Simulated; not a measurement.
# Ga2O3 (R-3c): band gap by G0W0 on PBE, part 2 of 3

Wanted: the gap of Ga2O3 (R-3c) with a many-body correction, and the time that it takes.

PBE, then G0W0 on it, plane waves, PAW. Known limits of the many-body steps: finite bands, screening cutoff and k mesh; no spin-orbit coupling in G0W0; d shells not analysed.

So far. Step 2 (The PBE band structure): Over mesh and path the gap is 2.788 eV, from k = (0.000, 0.167, -0.167) to k = Γ. The least direct gap found is 3.040 eV, at k = Γ. The pressure in this cell is 8 GPa; the cell is kept.

### Step 3. G0W0 on the 4×4×4 mesh

G0W0 replaces the xc potential by a self-energy built once from the orbitals of the start. Levels are corrected in the window of bands that the input names, at points of the mesh.

This step: G0W0 on PBE, plane waves, PAW.

Input file input.yaml:

```yaml
crystal:
  lattice:
    - [2.4986991939, 1.4426246522, 4.4835497685]
    - [-2.4986991939, 1.4426246522, 4.4835497685]
    - [0.0, -2.8852493044, 4.4835497685]
  atoms:
    - { symbol: Ga, position: [0.85558558, 0.85558558, 0.85558558] }
    - { symbol: Ga, position: [0.64441442, 0.64441442, 0.64441442] }
    - { symbol: Ga, position: [0.14441442, 0.14441442, 0.14441442] }
    - { symbol: Ga, position: [0.35558558, 0.35558558, 0.35558558] }
    - { symbol: O, position: [0.75, 0.44683282, 0.05316718] }
    - { symbol: O, position: [0.44683282, 0.05316718, 0.75] }
    - { symbol: O, position: [0.05316718, 0.75, 0.44683282] }
    - { symbol: O, position: [0.25, 0.55316718, 0.94683282] }
    - { symbol: O, position: [0.94683282, 0.25, 0.55316718] }
    - { symbol: O, position: [0.55316718, 0.94683282, 0.25] }
kpoints:
  mp_grid: { grid: [4, 4, 4] }
hamiltonian:
  xc: pbe
scf:
  occupations: { method: fixed }
gw:
  n_empty_bands: 445
  ecut_chi: 160.0
  qp_bands: [v3, c3]
  qp_kpoints: band_edges
  screening: { model: contour_deformation }
```

Run with:

```sh
$ dft run input.yaml --threads 3 --pin off --max-ram 92160MiB --backend cuda --events-out ev --progress --plain --runs-dir out --devices 1 --max-vram 13GiB  # rebuilt from the run's record
```

Numbers of over 12 decimals in the logs are rounded to 6 here.

Output:

```text
GPUs: using 1 of 1 available (devices: 1).
[...]
GPU FFT provider: cuFFT
GPU libraries: cuBLAS 13.8.2, cuFFT 12.4.0, cuSOLVER 12.3.4
Crystal: 10 atoms, lattice volume = 96.971 Å³
Basis set: ecut = 420 eV, 1899 PW (Γ)
Bands: 54, of which v1, the nominal top of the filled ones, is band 44 counted from 1 (43 counted from 0)
Symmetry: 12 space group operations
[...]
k-points: 13 of 64
[...]
GPU buffer pool allocated for 46656 grid points (all kernels)
[...]
SCF iter   1: F=—  HF=-18539.724869 eV  |F-HF|=—  |Δ(HF+E_count)|=         —  Δρ=1.02e-3  dr2=2.21e-4  ethr=1.77e-3  ⟨swp⟩=4.9  Hψ=2185  notcnv=0  defer=103
[...]
SCF iter   6: F=-18539.725587 eV  HF=-18539.725587 eV  |F-HF|=1.34e-8  |Δ(HF+E_count)|=   2.74e-7  Δρ=6.10e-6  dr2=2.27e-8  ethr=1.14e-10  ⟨swp⟩=10.2  Hψ=2512  notcnv=0
SCF 1 converged in 6 iterations: F = -18539.725587 eV  dr2 = 2.27e-8
[...]
NSCF: frozen V_eff on 13 k-points
the band table was solved once the SCF had ended and its energy, with any forces and stress, was formed, with the checks that follow a solve (2688 applications of the Hamiltonian). They found nothing against the state; the energy, forces and stress were not computed again (output.eigenvalues in the input reference)
[...]
G₀W₀ screening: q 1/13
[... further progress lines ...]
[...]
SCF converged after 6 iterations
Free energy (F): -18539.725587 eV
[...]
Internal energy: -18539.725587 eV  (E = F + TS)
E sigma→0 (E₀):  -18539.725587 eV
Fermi energy:    9.108500 eV
[...]
--- Band table (eV; the first three rows and the last of 13) ---
  k-point 0: bands = [... 40 lower, 8.8345, 8.8345, 8.8974, 8.8974, 11.9367, 15.8182, 15.9706, 18.0316, ... 6 higher]
  k-point 1: bands = [... 40 lower, 8.5390, 8.5970, 8.9579, 9.1085, 13.5114, 15.6469, 16.4592, 17.3125, ... 6 higher]
  k-point 2: bands = [... 40 lower, 8.1715, 8.1715, 8.9972, 8.9972, 15.5381, 15.5381, 15.8705, 15.8705, ... 6 higher]
  k-point 12: bands = [... 40 lower, 8.8499, 8.8499, 8.8499, 8.8499, 14.9936, 14.9936, 17.0054, 17.0054, ... 6 higher]
--- G₀W₀: contour deformation, 6 samples at zero and on the imaginary axis and 2 off it, 64 q-points, 445 empty bands' worth ---
  eigenvalues of the whole cell's RPA ε∞ on this k-mesh (on a slab, of 1 + 4πα/V) = 4.1739, 4.2984, 4.2984; static W/v taken at q = 0 is 0.234820
  bands read: the sum over 489 bands ends inside a degenerate multiplet in 3 slots, whose members it reads at an even weight; the widest, k=12: bands 487 to 490 (counted from 1) at 3/4 each
  gw.qp_kpoints: band_edges: 13 of 13 stored k-points solved, in 1 pass; an edge of the gap read off the rows below is read off those points alone
    ik  band        ε_KS         Σx   Σc(E_QP)       V_xc       Z   E_QP_lin       E_QP  E_QP is
     0    42      8.8345   -28.1429     4.5759   -22.6203  0.7709     7.8775     7.8879  root
     0    43      8.8974   -27.0408     4.5449   -21.6108  0.7681     8.0031     8.0123  root
     0    44      8.8974   -27.0408     4.5449   -21.6108  0.7681     8.0031     8.0123  root
     0    45     11.9367   -13.4239    -3.7040   -17.9528  0.8295    12.7655    12.7616  root
     0    46     15.8182   -13.0208    -4.5734   -18.8227  0.8127    17.0604    17.0467  root
     0    47     15.9706    -9.8982    -4.5919   -15.4035  0.8265    16.8913    16.8841  root
     1    42      8.5970   -26.6823     4.4707   -21.3077  0.7686     7.6831     7.6930  root
     1    43      8.9579   -27.2555     4.6164   -21.7332  0.7678     8.0422     8.0520  root
     1    44      9.1085   -27.6186     4.6287   -22.0923  0.7683     8.2015     8.2110  root
     1    45     13.5114   -14.5986    -3.6313   -19.1812  0.8160    14.4688    14.4627  root
     1    46     15.6469   -12.7820    -4.5120   -18.4692  0.8158    16.8342    16.8222  root
     1    47     16.4592   -12.0873    -4.7081   -17.9661  0.8107    17.6434    17.6298  root
     2    42      8.1715   -26.2790     4.7543   -20.5239  0.7631     7.1571     7.1708  root
     2    43      8.9972   -27.5985     4.6381   -22.0437  0.7683     8.0706     8.0806  root
     2    44      8.9972   -27.5985     4.6381   -22.0437  0.7683     8.0706     8.0806  root
     2    45     15.5381   -13.3396    -4.4225   -18.9126  0.8119    16.7003    16.6885  root
     2    46     15.5381   -13.3396    -4.4225   -18.9126  0.8119    16.7003    16.6885  root
     2    47     15.8705   -12.6845    -4.5312   -18.3566  0.8122    17.0236    17.0114  root
     3    42      8.6005   -27.4352     4.6575   -21.8071  0.7679     7.6183     7.6301  root
     3    43      8.8661   -27.0360     4.6157   -21.5059  0.7673     7.9416     7.9517  root
     3    44      8.9172   -27.8685     4.5099   -22.4608  0.7708     8.0102     8.0194  root
     3    45     13.8209   -14.7237    -3.6836   -19.3936  0.8137    14.8140    14.8072  root
     3    46     15.7402   -12.6904    -4.5497   -18.4148  0.8159    16.9270    16.9148  root
     3    47     16.5418   -12.2390    -4.7247   -18.1519  0.8087    17.7445    17.7301  root
     4    42      8.6663   -27.6617     4.6420   -22.0661  0.7685     7.7016     7.7128  root
     4    43      8.7387   -27.2838     4.6330   -21.7009  0.7680     7.7777     7.7888  root
     4    44      8.8596   -27.5904     4.5923   -22.0683  0.7692     7.9196     7.9299  root
     4    45     15.2448   -14.0063    -4.2518   -19.3927  0.8093    16.3908    16.3793  root
     4    46     15.7814   -12.7731    -4.5674   -18.5021  0.8146    16.9552    16.9430  root
     4    47     16.2082   -12.6852    -4.7013   -18.5952  0.8113    17.4311    17.4170  root
     5    42      8.8511   -27.6550     4.6908   -22.0206  0.7678     7.8967     7.9076  root
     5    43      8.8568   -27.5899     4.5519   -22.1289  0.7695     7.9380     7.9477  root
     5    44      9.0807   -27.6818     4.5961   -22.1850  0.7691     8.1705     8.1800  root
     5    45     14.9050   -14.1985    -4.1240   -19.4283  0.8098    16.0211    16.0107  root
     5    46     15.4333   -12.3705    -4.4931   -17.9704  0.8198    16.5503    16.5400  root
     5    47     16.1856   -12.8515    -4.6324   -18.6693  0.8098    17.3845    17.3709  root
     6    42      8.4577   -28.0101     4.4585   -22.5913  0.7729     7.4868     7.4975  root
     6    43      8.9005   -28.0346     4.5592   -22.5616  0.7706     7.9771     7.9868  root
     6    44      9.0047   -27.7677     4.6199   -22.2291  0.7691     8.0761     8.0860  root
     6    45     15.6757   -13.8952    -4.4802   -19.5686  0.8086    16.8822    16.8689  root
[...]
11    42      8.5570   -27.3953     4.6832   -21.7335  0.7674     7.5662     7.5783  root
    11    43      8.7914   -27.7131     4.6194   -22.1472  0.7693     7.8342     7.8449  root
    11    44      8.7914   -27.7131     4.6194   -22.1472  0.7693     7.8342     7.8449  root
    11    45     15.8627   -13.4260    -4.5470   -19.1749  0.8095    17.0783    17.0646  root
    11    46     15.8627   -13.4260    -4.5470   -19.1749  0.8095    17.0783    17.0646  root
    11    47     16.4338   -13.3125    -4.7055   -19.2629  0.8047    17.6950    17.6788  root
    12    42      8.8499   -27.6093     4.5715   -22.1203  0.7693     7.9225     7.9324  root
    12    43      8.8499   -27.6093     4.5715   -22.1203  0.7693     7.9225     7.9324  root
    12    44      8.8499   -27.6093     4.5715   -22.1203  0.7693     7.9225     7.9324  root
    12    45     14.9936   -13.6976    -4.1700   -18.9515  0.8116    16.0877    16.0775  root
    12    46     14.9936   -13.6976    -4.1700   -18.9515  0.8116    16.0877    16.0775  root
    12    47     17.0054   -11.5408    -4.9717   -17.6870  0.8141    18.1942    18.1799  root
```

Run time: 35 s. Hardware: 1 × NVIDIA H100 80GB HBM3 (shared by 6 runs) with 3 threads of AMD EPYC 7R13 (Zen 3), shared host; peak memory 1.8 GiB.

Numbers from this step:

- bands summed: 489
- RPA ε∞ on this mesh (eigenvalues): 4.174, 4.298, 4.298
- plane waves in the screening matrix: 453
- q-points in the mesh: 64
- G0W0 gap over the corrected points: 4.551 eV
- k of the valence top: 0, 0, 0.25
- k of the conduction bottom: 0, 0, 0
- starting gap on the mesh: 2.828 eV
- Z at the valence top: 0.7683
- Z at the conduction bottom: 0.8295
- least direct G0W0 gap over the corrected points: 4.749 eV

Over all 13 irreducible mesh points the G0W0 gap is 4.551 eV, from k = (0.000, 0.000, 0.250) to k = Γ. The PBE gap of this run on the mesh is 2.828 eV. The two states that bound the G0W0 gap lie that far apart at the start, so the correction of the gap is 4.551 − 2.828 = +1.723 eV. The start of this run differs from the step before in mesh (6×6×6 and 4×4×4).

Labels follow the order of the start: v1 is the top filled band, c1 the lowest empty one; levels that stay degenerate share a row, the window can cut a multiplet, doubted levels are not marked in this list, bands outside the window were not corrected, and the list may be a part of the corrected levels. The levels before and after the correction (eV, zero at the valence-band top of each column):

|  | conduction bottom | valence top |
| --- | --- | --- |
| Kohn-Sham | 2.83 | 0.00 |
| G0W0 | 4.55 | 0.00 |

|  | level | occupation | energy (eV) |
| --- | --- | --- | --- |
| Kohn-Sham | Γ v3 | 2 | -0.274 |
| Kohn-Sham | Γ v2-v1 | 2 | -0.211 |
| Kohn-Sham | Γ c1 | 0 | 2.828 |
| Kohn-Sham | Γ c2 | 0 | 6.710 |
| Kohn-Sham | Γ c3 | 0 | 6.862 |
| Kohn-Sham | (0 0 0.25) v3 | 2 | -0.512 |
| Kohn-Sham | (0 0 0.25) v2 | 2 | -0.151 |
| Kohn-Sham | (0 0 0.25) v1 | 2 | 0.000 |
| Kohn-Sham | (0 0 0.25) c1 | 0 | 4.403 |
| Kohn-Sham | (0 0 0.25) c2 | 0 | 6.538 |
| Kohn-Sham | (0 0 0.25) c3 | 0 | 7.351 |
| G0W0 | Γ v3 | 2 | -0.323 |
| G0W0 | Γ v2-v1 | 2 | -0.199 |
| G0W0 | Γ c1 | 0 | 4.551 |
| G0W0 | Γ c2 | 0 | 8.836 |
| G0W0 | Γ c3 | 0 | 8.673 |
| G0W0 | (0 0 0.25) v3 | 2 | -0.518 |
| G0W0 | (0 0 0.25) v2 | 2 | -0.159 |
| G0W0 | (0 0 0.25) v1 | 2 | 0.000 |
| G0W0 | (0 0 0.25) c1 | 0 | 6.252 |
| G0W0 | (0 0 0.25) c2 | 0 | 8.611 |
| G0W0 | (0 0 0.25) c3 | 0 | 9.419 |

The parts of the quasiparticle energy for the two states that bound the G0W0 gap, in eV on the run's own scale (QP = start + Σx + Σc − Vxc, with Σc at the quasiparticle energy):

| edge | k | band | start | Σx | Σc | Vxc | Z | QP |
| --- | --- | --- | --- | --- | --- | --- | --- | --- |
| valence top | (0.000, 0.000, 0.250) | 44 | 9.108 | −27.619 | 4.629 | −22.092 | 0.768 | 8.211 |
| conduction bottom | Γ | 45 | 11.937 | −13.424 | −3.704 | −17.953 | 0.830 | 12.762 |

### Step 4. Spin-orbit coupling in PBE

This run has two-component orbitals with spin-orbit coupling.

This step: DFT, PBE with spin-orbit coupling, plane waves, PAW.

input.yaml, the sections that differ from step 3:

```yaml
kpoints:
  mp_grid: { grid: [6, 6, 6] }
  band_path:
    path:
      - [0.0, 0.0, 0.0]
      - [0.5, 0.5, 0.5]
      - [0.76431389, 0.23568611, 0.5]
      - [0.5, -0.23568611, 0.23568611]
      - [0.5, 0.0, 0.0]
      - [0.36784305, -0.36784305, 0.0]
      - [0.63215695, 0.0, 0.36784305]
      - [0.5, 0.0, 0.5]
      - [0.0, 0.1666666667, -0.1666666667]
    npoints: 1
scf:
  occupations: { method: fixed }
  n_extra_bands: 14
magnetization:
  noncollinear: true
  spin_orbit: true
output:
  eigenvalues: true
  forces: true
  stress: true
# crystal, hamiltonian: as in step 3
# gw: removed
```

Output:

```text
[...]
GPUs: using 1 of 1 available (devices: 1).
[...]
non-collinear run that drives no moment, with spin-orbit: no starting moment large enough to seed its density (crystal.atoms[].spin), no starting occupations that ask for one, no magnetisation constraint and no magnetic field, so the semilocal B_xc is pinned to zero
[...]
GPU FFT provider: cuFFT
GPU libraries: cuBLAS 13.8.2, cuFFT 12.4.0, cuSOLVER 12.3.4
Crystal: 10 atoms, lattice volume = 96.971 Å³
Basis set: ecut = 420 eV, 1899 PW (Γ), exchange–correlation on 72×72×72 points (8 copies of the dense FFT grid, shifted against one another)
Bands: 102, of which v1, the nominal top of the filled ones, is band 88 counted from 1 (87 counted from 0)
Symmetry: 12 space group operations + 12 with time reversal
[...]
k-points: 32 of 216
Projection manifold: j_resolved (fully-relativistic pseudo-atomic orbitals)
[...]
GPU buffer pool allocated for 46656 grid points (all kernels)
[...]
SCF iter   1: F=—  HF=-18542.136497 eV  |F-HF|=—  |Δ(HF+E_count)|=         —  Δρ=1.14e-1  dr2=5.85e0  dr2_m=0.00e0 (ungated)  ethr=3.10e-3  |M|=0.00e0 ∫|m|=0.00e0 μB  |m|>n=0.0e0 m-floor=0.0e0 τ_xc=0.0e0  β_m=0.30  ⟨swp⟩=4.2  Hψ=6138  notcnv=0  defer=272
[...]
spin=Noncollinear: Resta preconditioning applied to the charge; magnetization (m_x, m_y, m_z) channels mix plain (no charge-response kernel on spin).
[...]
site 7: m = (+0.0000, +0.0000, +0.0000) μB, |m| = 0.0000 μB  (R = 0.80 Å)
  site 8: m = (+0.0000, +0.0000, +0.0000) μB, |m| = 0.0000 μB  (R = 0.80 Å)
  site 9: m = (+0.0000, +0.0000, +0.0000) μB, |m| = 0.0000 μB  (R = 0.80 Å)
Free energy (F): -18540.050884 eV
[...]
Internal energy: -18540.050884 eV  (E = F + TS)
E sigma→0 (E₀):  -18540.050884 eV
Fermi energy:    9.148901 eV
[...]
--- Forces (eV/Å), atoms counted from 1 ---
  atom   1  Ga    -0.00000000    -0.00000000     0.04757259
  atom   2  Ga    -0.00000000     0.00000000    -0.04757259
  atom   3  Ga     0.00000000     0.00000000    -0.04757259
  atom   4  Ga     0.00000000    -0.00000000     0.04757259
  atom   5  O      0.00502269    -0.00869955    -0.00000000
  atom   6  O     -0.01004537     0.00000000    -0.00000000
  atom   7  O      0.00502269     0.00869955     0.00000000
  atom   8  O     -0.00502269     0.00869955     0.00000000
  atom   9  O     -0.00502269    -0.00869955    -0.00000000
  atom  10  O      0.01004537     0.00000000     0.00000000
  max |Σ_I F_I| component: 1.84e-17 eV/Å
--- Stress (GPa, compression-positive) ---
        8.175689       0.000000       0.000000
        0.000000       8.175689      -0.000000
        0.000000      -0.000000       7.591698
  P = ⅓ Tr σ = 7.9810 GPa (79.810 kbar)
--- Band table (eV; the first three rows and the last of 32) ---
  k-point 0: bands = [... 84 lower, 8.8950, 8.8950, 8.9026, 8.9026, 11.9367, 11.9367, 15.8177, 15.8177, ... 10 higher]
  k-point 1: bands = [... 84 lower, 8.9630, 8.9630, 9.0737, 9.0737, 12.7820, 12.7820, 15.7196, 15.7196, ... 10 higher]
  k-point 2: bands = [... 84 lower, 8.9549, 8.9549, 9.0904, 9.0904, 14.2611, 14.2611, 15.6006, 15.6006, ... 10 higher]
  k-point 31: bands = [... 84 lower, 8.8583, 8.8583, 8.8583, 8.8583, 14.9931, 14.9931, 14.9931, 14.9931, ... 10 higher]
[key lines of the parts left out:]
SCF converged after 9 iterations
Magnetization: |M| = 0.0000 μB,  M = (+0.0000, +0.0000, +0.0000) μB
```

Elapsed: 9 s, on 1 × NVIDIA H100 80GB HBM3 (shared by 6 runs) with 3 threads; peak memory 1 GiB.

Numbers from this step:

```yaml
pressure: 7.981 GPa
gap: 2.788 eV
valence_top_at: k = (0.000, 0.167, -0.167)
conduction_bottom_at: Γ
least_direct_gap: 3.034 eV
```

Over mesh and listed points the gap is 2.788 eV, from k = (0.000, 0.167, -0.167) to k = Γ. The least direct gap found is 3.034 eV, at k = Γ. The pressure in this cell is 8 GPa; the cell is kept. PBE+SOC against PBE: 2.788 − 2.788 = +0.000 eV, with the same mesh, set of files (read in its fully relativistic form for the spin-orbit run) and cutoff, and both edges at the same k points. The spin-orbit run sees mesh and listed points alone, so its gap is an upper bound: the coupling can move an edge off these points, and the change over the zone, its sign included where it is small, is not known.

(Continued in part 3 of 3.)

[Paths, hosts, dates, memory and timing lines, banners, echoed tables and standing remarks are left out of the program output.]

[Logs are printed without paths, hosts, clocks, repeated set-up lines and the standing remarks that a program may print on its own settings, such as how far it seeks lower states.]

[Runs of the session that timed out or met a known fault of the program may be left out.]

[Cells called generated may have been cut or substituted from an entry of the Crystallography Open Database or the Materials Project.]

[Hosts, paths, dates, database ids (printed as entryN), source tags and the programs' standing remarks are cut or masked in the printed files.]

[Where an RPA ε∞ is given, it is that of the G0W0 mesh and is not shown converged in it. Names of k-points follow the symmetry that the program found, which can be lower than the space group named. Band edges on a path are those of the sampled points; other points can move an edge, and change direct to indirect where valleys lie close.]

[Hybrid gaps are those of their k-mesh and are not shown converged in it.]
